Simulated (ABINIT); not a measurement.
A series of runs on SnSe2 (P-3m1).

```
Sn Se
1.0
     3.81100    0.00000    0.00000
    -1.90550    3.30042    0.00000
     0.00000    0.00000    6.13600
Sn Se
1 2
Direct
  0.00000 0.00000 0.00000
  0.33333 0.66667 0.24900
  0.66667 0.33333 0.75100
```

The cell and positions come from the Crystallography Open Database and are kept as given unless a step says otherwise.

G0W0 on PBE (3×3×2 mesh, Godby-Needs plasmon pole), bands and screening cutoff raised together. Program: ABINIT 10.8.3.

| run | 1000 / bands | G0W0 gap (eV) |
| --- | --- | --- |
| 539 bands, screening to 274.8 eV | 1.855 | 1.708 |
| 382 bands, screening to 214.4 eV | 2.618 | 1.705 |
| 269 bands, screening to 164.9 eV | 3.717 | 1.699 |
| 187 bands, screening to 123.5 eV | 5.348 | 1.687 |
| 98 bands, screening to 68.6 eV | 10.2 | 1.621 |

Question: Fit the values against 1000 / bands by a straight line and predict the withheld run, 135 bands, screening to 93.3 eV (1000 / bands = 7.407). How good is the prediction?

Least squares: the means are x = 4.748 and y = 1.684 eV; Σ(x − x̄)(y − ȳ) = -0.4716 and Σ(x − x̄)² = 44.1, so the slope is -0.01069.

G0W0: 1.735 −0.01069 x eV, with an r.m.s. residual of 0.006 eV. It predicts 1.656 eV; the run gave 1.661 eV, a miss of +0.005 eV, 6 % of the range of the series. The prediction is good.

With all rows in place the slope between neighbours lies between -0.0143 and -0.003934, so the series is no line and its intercept is not to be trusted; the two rows nearest to it give 1.715 eV.

Limits: not at the basis limit; no spin-orbit coupling; coarse k mesh.

Measured cost of this study's runs, whether or not they are used above (ABINIT, PBE, SnSe2, 3 atoms, cutoff 48 Ha), on shared hosts:

| run | k-mesh | bands | screening cutoff | frequencies | hardware | wall time |
| --- | --- | --- | --- | --- | --- | --- |
| SCF | 6×6×4 | – | – | – | 8 MPI ranks of Arm Neoverse V2 | 41 s |
| states at fixed density | 3×3×2 | 591 | – | – | 6 MPI ranks of Arm Neoverse V2 | 6.2 min |
| screening | 3×3×2 | 98 | 2.5 Ha | plasmon pole | 8 MPI ranks of Arm Neoverse V2 | 15 s |
| G0W0 self-energy | 3×3×2 | 98 | 2.5 Ha | plasmon pole | 8 MPI ranks of Arm Neoverse V2 | 4 s |
| screening | 3×3×2 | 135 | 3.4 Ha | plasmon pole | 8 MPI ranks of Arm Neoverse V2 | 24 s |
| G0W0 self-energy | 3×3×2 | 135 | 3.4 Ha | plasmon pole | 8 MPI ranks of Arm Neoverse V2 | 4.5 s |
| screening | 3×3×2 | 187 | 4.5 Ha | plasmon pole | 8 MPI ranks of Arm Neoverse V2 | 37 s |
| G0W0 self-energy | 3×3×2 | 187 | 4.5 Ha | plasmon pole | 8 MPI ranks of Arm Neoverse V2 | 6.8 s |
| screening | 3×3×2 | 269 | 6.1 Ha | plasmon pole | 8 MPI ranks of Arm Neoverse V2 | 78 s |
| G0W0 self-energy | 3×3×2 | 269 | 6.1 Ha | plasmon pole | 8 MPI ranks of Arm Neoverse V2 | 14 s |
| screening | 3×3×2 | 382 | 7.9 Ha | plasmon pole | 8 MPI ranks of Arm Neoverse V2 | 2.7 min |
| G0W0 self-energy | 3×3×2 | 382 | 7.9 Ha | plasmon pole | 8 MPI ranks of Arm Neoverse V2 | 35 s |
| screening | 3×3×2 | 539 | 10.1 Ha | plasmon pole | 8 MPI ranks of Arm Neoverse V2 | 5.9 min |
| G0W0 self-energy | 3×3×2 | 539 | 10.1 Ha | plasmon pole | 8 MPI ranks of Arm Neoverse V2 | 94 s |

Each time is that of one step. Some steps read the files of earlier runs, which need not all be listed here.

[Paths, hosts, dates, memory and timing lines, banners, echoed tables and standing remarks are left out of the program output.]

[Logs are printed without paths, hosts, clocks, repeated set-up lines and the standing remarks that a program may print on its own settings, such as how far it seeks lower states.]

[Runs of the session that timed out or met a known fault of the program may be left out.]

[Hosts, paths, dates, database ids (printed as entryN), source tags and the programs' standing remarks are cut or masked in the printed files.]

[G0W0 gaps are taken among the corrected bands and points alone; a level outside them can change the order at an edge.]

[Where the unnamed code stands beside ABINIT at settings called matched, ABINIT's density can come from a denser mesh and the files from another edition; pairs whose starting gaps differed by over 0.03 eV were left out, so agreement reads better than it is.]
